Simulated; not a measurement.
# The AlP/GaP superlattice along [001]: levels across the interface, part 2 of 3

Aim: core levels and layer-resolved states across the AlP/GaP superlattice along [001].

DFT, PBE, plane-wave PAW, default files, scalar-relativistic.

So far: Starting point; Relaxation; Bands by layer.

### Step 3. Bands by layer (continued)

Simulated valence spectra by photon energy, shown to 13 eV, since a deeper line would dwarf them at some energies; the 100 % can be that line's tail at the edge; this run's widths, added to any smearing of the DOS itself: Gaussian 0.6 eV, Lorentzian 0.05 eV plus 0.03 an eV of depth. Intensity against binding energy, zero at the valence-band maximum; values in % of the maximum within 13 eV:

```csv
binding energy (eV),21.2 eV,60 eV,1486.7 eV,2984.3 eV,5950 eV
-1,0.750,1.10,0.681,0.419,0.313
0,11.0,11.1,3.89,2.21,1.36
1,77.6,76.2,25.4,15.1,9.71
2,99.9,99.7,36.4,24.0,17.4
3,70.1,71.8,31.0,23.0,19.0
4,26.9,33.2,18.8,16.3,15.6
5,40.7,56.0,34.1,31.3,31.2
6,31.5,44.6,40.7,44.9,53.6
7,2.93,5.86,5.67,5.29,5.73
8,1.37,5.05,5.30,4.32,4.01
9,6.95,25.9,29.1,27.9,27.2
10,23.1,87.7,97.9,98.0,98.3
11,9.73,44.1,50.5,48.6,49.0
12,-,22.5,25.8,18.6,16.5
```

Maxima picked by a test of local sharpness, so broad peaks and shoulders can be missing; peaks within 0.45 eV of a curve's cut are left out. Valence peaks, by row:

```csv
photon energy (eV),binding energy (eV),height (% of the maximum within 13 eV),main shell,its share (%)
21.2,9.873,23.59,P 3s,42.05
21.2,5.223,45.15,P 3p,77.39
21.2,2.073,100,P 3p,81.32
60,14.32,682.4,Ga 3d,99.32
60,9.873,89.62,P 3s,77.38
60,5.223,61.67,P 3p,58.18
60,2.073,100,P 3p,83.5
1487,14.32,736.5,Ga 3d,99.42
1487,9.873,100,P 3s,79.68
1487,5.973,40.97,Ga 4s,57.81
1487,2.223,37.43,P 3p,53.44
2984,14.32,275.7,Ga 3d,98.44
2984,9.873,100,P 3s,82.95
2984,6.023,45.18,Ga 4s,72.71
2984,2.323,25.55,P 3p,35.78
5950,14.32,96.06,Ga 3d,95.55
5950,9.873,100,P 3s,83.2
5950,6.023,54.05,Ga 4s,81.74
5950,2.423,19.5,Ga 4s,25.56
```

From the valence-band maximum. Planar mean, electrostatic potential against z:

```csv
z (Å),"planar mean, electrostatic potential (eV)"
0.0,-1.48
0.5,-1.94
1.0,-4.28
1.5,-5.70
2.0,-2.82
2.5,-1.64
3.0,-1.59
3.5,-2.58
4.0,-5.56
4.5,-4.62
5.0,-2.04
5.5,-1.49
6.0,-1.85
6.5,-3.86
7.0,-5.80
7.5,-3.16
8.0,-1.70
8.5,-1.56
9.0,-2.39
9.5,-5.30
10.0,-4.83
10.5,-2.21
11.0,-2.39
11.5,-2.24
12.0,-3.39
12.5,-5.76
13.0,-3.41
13.5,-2.25
14.0,-2.41
14.5,-2.28
15.0,-4.90
15.5,-5.16
16.0,-2.36
16.5,-2.39
17.0,-2.28
17.5,-3.13
18.0,-5.73
18.5,-3.71
19.0,-2.22
19.5,-2.40
20.0,-2.16
20.5,-4.53
21.0,-5.49
21.5,-2.57
22.0,-1.59
```

Shapes are the site's partial DOS without matrix elements, which overweights lines from ligand s bands. Intensity against emission energy less the core level's binding energy, zero at the valence-band maximum; read off at these points; 7 of 15 lines; values in % of the unpolarised maximum:

```csv
emission energy less the core level's binding energy (eV),Al K-beta,"Al K-beta, E along x","Al K-beta, E along y","Al K-beta, E along z","Al L2,3",P K-beta,"P K-beta, E along x"
-16.00,0.657,0.651,0.651,0.669,0.140,0.386,0.384
-15.50,0.790,0.783,0.783,0.805,0.171,0.522,0.518
-15.00,1.01,1.00,1.00,1.03,0.230,0.869,0.860
-14.50,1.35,1.34,1.34,1.37,0.356,1.49,1.47
-14.00,1.56,1.55,1.55,1.60,0.391,1.35,1.35
-13.50,1.88,1.85,1.85,1.93,0.487,0.871,0.869
-13.00,2.57,2.52,2.52,2.66,0.754,0.746,0.743
-12.50,4.01,3.91,3.91,4.23,1.56,0.826,0.822
-12.00,7.54,7.31,7.31,7.99,5.32,1.11,1.11
-11.50,15.7,15.4,15.4,16.2,14.9,1.67,1.66
-11.00,29.4,29.1,29.1,29.8,22.5,2.37,2.36
-10.50,47.7,47.4,47.4,48.4,26.8,3.00,2.99
-10.00,63.8,62.9,62.9,65.8,26.8,3.14,3.13
-9.85,64.7,63.7,63.7,66.7,23.7,3.03,3.02
-9.50,53.0,52.6,52.6,54.0,12.5,2.58,2.57
-9.00,22.9,22.9,22.9,22.9,3.01,2.09,2.08
-8.50,9.43,9.42,9.42,9.46,1.29,2.20,2.18
-8.00,5.63,5.63,5.63,5.63,0.969,2.79,2.76
-7.50,4.47,4.51,4.51,4.40,0.993,4.09,4.03
-7.00,4.70,4.86,4.86,4.39,1.41,7.47,7.36
-6.50,7.44,8.11,8.11,6.08,4.23,17.8,17.3
-6.00,14.0,15.1,15.1,11.7,16.4,31.3,30.4
-5.50,23.1,22.7,22.7,24.0,70.5,39.2,38.5
-5.00,26.4,25.3,25.3,28.6,84.7,39.7,39.8
-4.50,22.9,22.3,22.3,24.1,33.7,32.5,32.4
-4.00,32.2,32.1,32.1,32.3,17.5,36.4,36.2
-3.50,60.8,60.9,60.9,60.8,16.2,56.0,55.8
-3.00,78.1,77.5,77.5,79.3,16.8,71.9,71.3
-2.50,94.9,93.9,93.9,96.8,15.2,89.0,88.4
-2.25,99.8,98.7,98.7,102,14.3,96.2,95.7
-2.15,99.9,98.7,98.7,102,13.3,97.9,97.5
-2.00,98.0,97.0,97.0,99.9,11.3,99.4,99.1
-1.50,82.7,82.5,82.5,82.9,7.34,97.9,98.4
-1.00,53.9,54.6,54.6,52.6,3.51,79.8,81.6
-0.50,24.4,25.0,25.0,23.1,1.23,47.5,49.2
0.00,9.47,9.75,9.75,8.90,0.330,21.1,22.0
0.50,4.51,4.59,4.59,4.37,0.171,8.75,9.10
1.00,2.85,2.87,2.87,2.81,0.138,4.86,4.98
```

Sums over each group's atoms; left-over states aren't shared out by site. Site centres, by row:

```csv
group,element,shell,occupied states,centre of occupied part (eV),centre up to the window's top (eV)
AlP middle,P,3s,1.341,-9.37,-7.448
AlP middle,P,3p,3.996,-2.826,-2.359
AlP middle,Al,3s,0.8542,-6.243,-3.217
AlP middle,Al,3p,1.749,-4.895,-2.504
GaP middle,P,3s,1.338,-9.372,-7.29
GaP middle,P,3p,3.665,-3.014,-2.231
GaP middle,Ga,4s,1.09,-6.845,-3.857
GaP middle,Ga,4p,1.872,-4.685,-2.834
GaP middle,Ga,3d,9.985,-14.25,-14.24
other atoms,Al,3s,2.568,-6.224,-3.286
other atoms,Al,3p,5.252,-4.883,-2.533
other atoms,P,3s,8.035,-9.368,-7.38
other atoms,P,3p,22.99,-2.911,-2.294
other atoms,Ga,4s,3.266,-6.854,-3.844
other atoms,Ga,4p,5.61,-4.692,-2.826
other atoms,Ga,3d,29.95,-14.26,-14.25
```

Shapes are the site's partial DOS without matrix elements, which overweights lines from ligand s bands. Emission peaks, by row:

```csv
line,energy (eV),height (%)
Al K-beta,-9.873,64.89
Al K-beta,-5.123,26.98
Al K-beta,-2.223,100
"Al K-beta, E along x",-9.873,63.87
"Al K-beta, E along x",-5.123,25.84
"Al K-beta, E along x",-2.173,98.87
"Al K-beta, E along y",-9.873,63.87
"Al K-beta, E along y",-5.123,25.84
"Al K-beta, E along y",-2.173,98.87
"Al K-beta, E along z",-9.873,66.92
"Al K-beta, E along z",-5.123,29.25
"Al K-beta, E along z",-2.223,102.3
"Al L2,3",-10.22,28.37
"Al L2,3",-5.223,100
"Al L2,3",-3.223,17.31
P K-beta,-5.223,41.56
P K-beta,-1.823,100
"P K-beta, E along x",-5.223,41.47
"P K-beta, E along x",-1.773,99.99
"P K-beta, E along y",-5.223,41.47
"P K-beta, E along y",-1.773,99.99
"P K-beta, E along z",-5.273,41.86
"P K-beta, E along z",-1.873,100.1
"P L2,3",-9.823,100
"P L2,3",-5.023,8.902
Ga K-beta valence,-9.923,47.75
Ga K-beta valence,-2.223,100
"Ga K-beta valence, E along x",-9.923,47.16
"Ga K-beta valence, E along x",-2.223,99.45
"Ga K-beta valence, E along y",-9.923,47.16
"Ga K-beta valence, E along y",-2.223,99.45
"Ga K-beta valence, E along z",-9.973,48.95
"Ga K-beta valence, E along z",-2.223,101.1
Ga L3-N1,-10.42,37.05
Ga L3-N1,-6.023,100
```

Table of broadened DOS, unweighted empty DOS by E, zero at the valence-band maximum; read off at these points:

```csv
E (eV),"broadened DOS, unweighted empty DOS (states/eV/cell)"
-0.95,0
-0.75,0
-0.55,0
-0.35,0
-0.15,0
-0.05,0
0.05,0
0.25,0
0.45,5.5e-5
0.65,8.6e-4
0.85,0.00834
1.05,0.0508
1.15,0.107
1.35,0.352
1.55,0.851
1.75,1.67
1.95,2.85
2.15,4.37
2.35,6.22
2.55,8.33
2.75,10.2
2.95,11.2
3.15,11.4
```

The spectra weight each projected shell by its atomic cross section (Dirac–Hartree–Slater) and angular factor, for linear light with the analyser at 0° from the polarisation. Broadening, on top of any smearing of the DOS itself: a Gaussian of 0.6 eV and a Lorentzian of 0.05 eV plus 0.03 times the binding energy (full widths), Fermi edge at 300 K. Curves are cut 10 eV under the photon energy, above any shell that the free atom's threshold puts out of reach, or at the lower edge of the window: 11.2 eV at 21.2 eV, 16.3 eV at 60 eV, 16.3 eV at 1486.7 eV, 16.3 eV at 2984.3 eV and 16.3 eV at 5950 eV. Dipole terms alone, which is rough above 3 keV; no background, satellites or final-state effects.

Share of each shell in the spectrum's area (%), by photon energy:

```csv
shell,21.2 eV,60 eV,1486.7 eV,2984.3 eV,5950 eV
Al 3s,3.4,2.2,2.1,3.8,5.3
Al 3p,0.8,2.8,0.3,0.3,0.2
P 3s,5.0,11.3,14.2,27.3,40.5
P 3p,73.4,22.3,5.9,5.2,3.4
Ga 4s,0.2,1.6,4.5,11.3,22.4
Ga 4p,17.1,0.2,2.4,3.8,4.1
Ga 3d,0.0,59.7,70.5,48.4,24.2
```

Cross sections used, in Mb an electron:

```csv
shell,21.2 eV,60 eV,1486.7 eV,2984.3 eV,5950 eV
Al 3s,0.15,0.11,3.5e-4,6.3e-5,1.0e-5
Al 3p,0.070,0.084,4.0e-5,3.8e-6,3.1e-7
P 3s,0.075,0.18,7.5e-4,1.4e-4,2.4e-5
P 3p,0.40,0.17,1.6e-4,1.6e-5,1.5e-6
Ga 4s,0.0091,0.060,5.8e-4,1.5e-4,3.3e-5
Ga 4p,0.35,0.013,2.1e-4,3.6e-5,5.0e-6
Ga 3d,-,0.76,0.0015,1.2e-4,7.6e-6
```

Regions along c: AlP middle from 2.8 to 6.9 Å, GaP middle from 13.9 to 18.0 Å.

States with weight above 0.08 nearest the zero at M of the zone, within the window kept, -6.4 to 4.1 eV (levels that the program groups as degenerate share a row):

```csv
E (eV),"weight, total","weight, AlP middle","weight, GaP middle"
-2.48,2.00,0.40,0.32
-2.48,1.00,0.18,0.12
-2.47,1.00,0.24,0.19
1.44,1.00,0.21,0.06
1.48,1.00,0.35,0.12
1.97,2.00,0.30,0.41
2.48,1.00,0.15,0.05
2.55,1.00,0.07,0.06
2.58,1.00,0.31,0.39
2.64,1.00,0.12,0.28
```

States with weight above 0.08 nearest the zero at Γ of the zone, within the window kept, -6.4 to 4.1 eV (levels that the program groups as degenerate share a row):

```csv
E (eV),"weight, total","weight, AlP middle","weight, GaP middle"
-1.50,1.00,0.35,0.17
-1.49,1.00,0.09,0.13
-1.49,2.00,0.31,0.22
-1.48,2.00,0.46,0.47
-0.65,2.00,0.76,0.30
-0.58,2.00,0.12,0.24
-0.14,1.00,0.13,0.24
0.00,2.00,0.13,0.62
1.49,1.00,0.40,0.01
1.82,1.00,0.09,0.15
```

The largest force component on a free atom is 0.001 eV/Å, so the atoms are at rest for these settings too.

### Step 4. Core holes

System of this step: AlGaP2. The cell holds 64 atoms: 16 Al, 32 P and 16 Ga. Cell: a = 7.708 Å, b = 7.708 Å, c = 22.215 Å, α = 90.0°, β = 90.0°, γ = 90.0°. It derives from AlP and GaP. How the cell was made: superlattice; lower half AlP; upper half GaP; 8 atomic planes a side; in-plane lattice 5.4505 Å as the cubic edge. The structure's axis is c.

XPS shifts tell sites apart. Each chosen atom gets a core hole in a self-consistent pass of its own, in a cell repeated 2×2×1 to part the hole from its images.

Contents of input.yaml:

```yaml
crystal:
  lattice:
    - [7.7081710218, 0.0, 0.0]
    - [0.0, 7.7081710218, 0.0]
    - [0.0, 0.0, 22.2151901769]
  atoms:
    - { symbol: Al, position: [0.0, 0.0, -0.000168729] }
    - { symbol: Al, position: [0.0, 0.5, -0.000168729] }
    - { symbol: Al, position: [0.5, 0.0, -0.000168729] }
    - { symbol: Al, position: [0.5, 0.5, -0.000168729] }
    - { symbol: P, position: [0.25, 0.0, 0.0623818188] }
    - { symbol: P, position: [0.25, 0.5, 0.0623818188] }
    - { symbol: P, position: [0.75, 0.0, 0.0623818188] }
    - { symbol: P, position: [0.75, 0.5, 0.0623818188] }
    - { symbol: Al, position: [0.25, 0.25, 0.1249535394] }
    - { symbol: Al, position: [0.25, 0.75, 0.1249535394] }
    - { symbol: Al, position: [0.75, 0.25, 0.1249535394] }
    - { symbol: Al, position: [0.75, 0.75, 0.1249535394] }
    - { symbol: P_h, position: [0.0, 0.25, 0.187524078] }
    - { symbol: P, position: [0.0, 0.75, 0.187524078] }
    - { symbol: P, position: [0.5, 0.25, 0.187524078] }
    - { symbol: P, position: [0.5, 0.75, 0.187524078] }
    - { symbol: Al_h, position: [0.0, 0.0, 0.2500946167] }
    - { symbol: Al, position: [0.0, 0.5, 0.2500946167] }
    - { symbol: Al, position: [0.5, 0.0, 0.2500946167] }
    - { symbol: Al, position: [0.5, 0.5, 0.2500946167] }
    - { symbol: P, position: [0.25, 0.0, 0.3126663373] }
    - { symbol: P, position: [0.25, 0.5, 0.3126663373] }
    - { symbol: P, position: [0.75, 0.0, 0.3126663373] }
    - { symbol: P, position: [0.75, 0.5, 0.3126663373] }
    - { symbol: Al, position: [0.25, 0.25, 0.3752168851] }
    - { symbol: Al, position: [0.25, 0.75, 0.3752168851] }
    - { symbol: Al, position: [0.75, 0.25, 0.3752168851] }
    - { symbol: Al, position: [0.75, 0.75, 0.3752168851] }
    - { symbol: P, position: [0.0, 0.25, 0.4375184372] }
    - { symbol: P, position: [0.0, 0.75, 0.4375184372] }
    - { symbol: P, position: [0.5, 0.25, 0.4375184372] }
    - { symbol: P, position: [0.5, 0.75, 0.4375184372] }
    - { symbol: Ga, position: [0.0, 0.0, 0.5002204657] }
    - { symbol: Ga, position: [0.0, 0.5, 0.5002204657] }
    - { symbol: Ga, position: [0.5, 0.0, 0.5002204657] }
    - { symbol: Ga, position: [0.5, 0.5, 0.5002204657] }
    - { symbol: P, position: [0.25, 0.0, 0.5626656024] }
    - { symbol: P, position: [0.25, 0.5, 0.5626656024] }
    - { symbol: P, position: [0.75, 0.0, 0.5626656024] }
    - { symbol: P, position: [0.75, 0.5, 0.5626656024] }
    - { symbol: Ga, position: [0.25, 0.25, 0.6250853429] }
    - { symbol: Ga, position: [0.25, 0.75, 0.6250853429] }
    - { symbol: Ga, position: [0.75, 0.25, 0.6250853429] }
    - { symbol: Ga, position: [0.75, 0.75, 0.6250853429] }
    - { symbol: P_h, position: [0.0, 0.25, 0.687524078] }
    - { symbol: P, position: [0.0, 0.75, 0.687524078] }
    - { symbol: P, position: [0.5, 0.25, 0.687524078] }
    - { symbol: P, position: [0.5, 0.75, 0.687524078] }
    - { symbol: Ga_h, position: [0.0, 0.0, 0.7499628132] }
    - { symbol: Ga, position: [0.0, 0.5, 0.7499628132] }
    - { symbol: Ga, position: [0.5, 0.0, 0.7499628132] }
    - { symbol: Ga, position: [0.5, 0.5, 0.7499628132] }
    - { symbol: P, position: [0.25, 0.0, 0.8123825537] }
    - { symbol: P, position: [0.25, 0.5, 0.8123825537] }
    - { symbol: P, position: [0.75, 0.0, 0.8123825537] }
    - { symbol: P, position: [0.75, 0.5, 0.8123825537] }
    - { symbol: Ga, position: [0.25, 0.25, 0.8748276904] }
    - { symbol: Ga, position: [0.25, 0.75, 0.8748276904] }
    - { symbol: Ga, position: [0.75, 0.25, 0.8748276904] }
    - { symbol: Ga, position: [0.75, 0.75, 0.8748276904] }
    - { symbol: P, position: [0.0, 0.25, 0.9375297189] }
    - { symbol: P, position: [0.0, 0.75, 0.9375297189] }
    - { symbol: P, position: [0.5, 0.25, 0.9375297189] }
    - { symbol: P, position: [0.5, 0.75, 0.9375297189] }
kpoints:
  mp_grid: { grid: [4, 4, 2] }
scf:
  occupations: { method: fermi_dirac, width: 0.02 }
  n_extra_bands: 16
hamiltonian:
  xc: pbe
  pseudopotentials: { kind: paw }
output:
  forces: true
  core_levels:
    shells: { Al_h: "2p", Ga_h: "2p", P_h: "2p" }
    counted_from: conduction_bottom
    add_spin: false
```

Started as:

```bash
$ dft run input.yaml --threads 8 --pin off --max-ram 12288MiB --backend cpu --events-out ev --progress --plain --runs-dir out
```

The job ended after 7.5 min (8 threads of AMD EPYC 9B14 (Zen 4), shared host; peak memory 9.4 GiB).

This step gave:

* free energy: -93343.8732 eV
* Fermi energy: 6.703 eV
* symmetry operations: 2
* gap on the k-mesh: 1.441 eV

Each level is the free energy with the hole less that without it. The electron stays in the lowest empty state, so these are excitation energies, not binding energies. The hole's nearest image is 7.7 Å away, and the holes carry no spin, so absolute levels are rough.

```csv
atom,region,shell,level (eV),shift (eV),"potential at nucleus, shift (V)",j lines (eV),doubts
P13,AlP middle,2p,129.55,-0.32,-0.56,130.13 / 129.26,-
Al17,AlP middle,2p,74.32,-,+0.00,74.60 / 74.19,-
P45,GaP middle,2p,129.86,+0.00,+0.00,130.45 / 129.57,-
Ga49,GaP middle,2p,1122.48,-,+0.00,1140.53 / 1113.45,-
```

Levels of p, d and f shells are means over their two j lines, weighted by degeneracy; the splitting comes from the atom's own solve. Shifts count from the last listed atom of each element. With the electron kept in the cell, its attraction to the hole differs by site and enters these shifts. A higher potential at the nucleus binds core electrons more tightly, so that column is a rough initial-state shift.

The P 2p lines of the listed atoms alone (other atoms of the cell aren't counted), as Gaussians 0.5 eV wide, no depth weighting. The intensity by P 2p level; read off at these points:

```csv
P 2p level (eV),intensity (%)
128.30,0.00261
128.40,0.0197
128.50,0.118
128.60,0.561
128.70,2.16
128.80,6.68
128.90,16.6
129.00,33.6
129.10,55.9
129.20,77.8
129.30,93.4
129.40,99.8
129.42,100.0
129.50,96.8
129.60,84.9
129.70,67.3
129.80,50.4
129.90,40.8
130.00,40.1
130.10,44.6
130.20,48.9
130.28,50.2
130.30,50.1
130.40,46.9
130.50,39.1
130.60,28.2
130.70,17.1
130.80,8.48
130.90,3.42
131.00,1.11
131.10,0.291
131.20,0.0612
131.30,0.0102
131.40,0.00138
```

(Part 2 of 3 ends here.)

[Logs are printed without paths, hosts, clocks, repeated set-up lines and the standing remarks that a program may print on its own settings, such as how far it seeks lower states.]

[Hosts, paths, dates, database ids (printed as entryN), source tags and the programs' standing remarks are cut or masked in the printed files.]

[Maps of the electrostatic potential energy from the program leave out the sawtooth potential of an applied field or a dipole correction, so their vacuum need not be flat; work functions include it.]
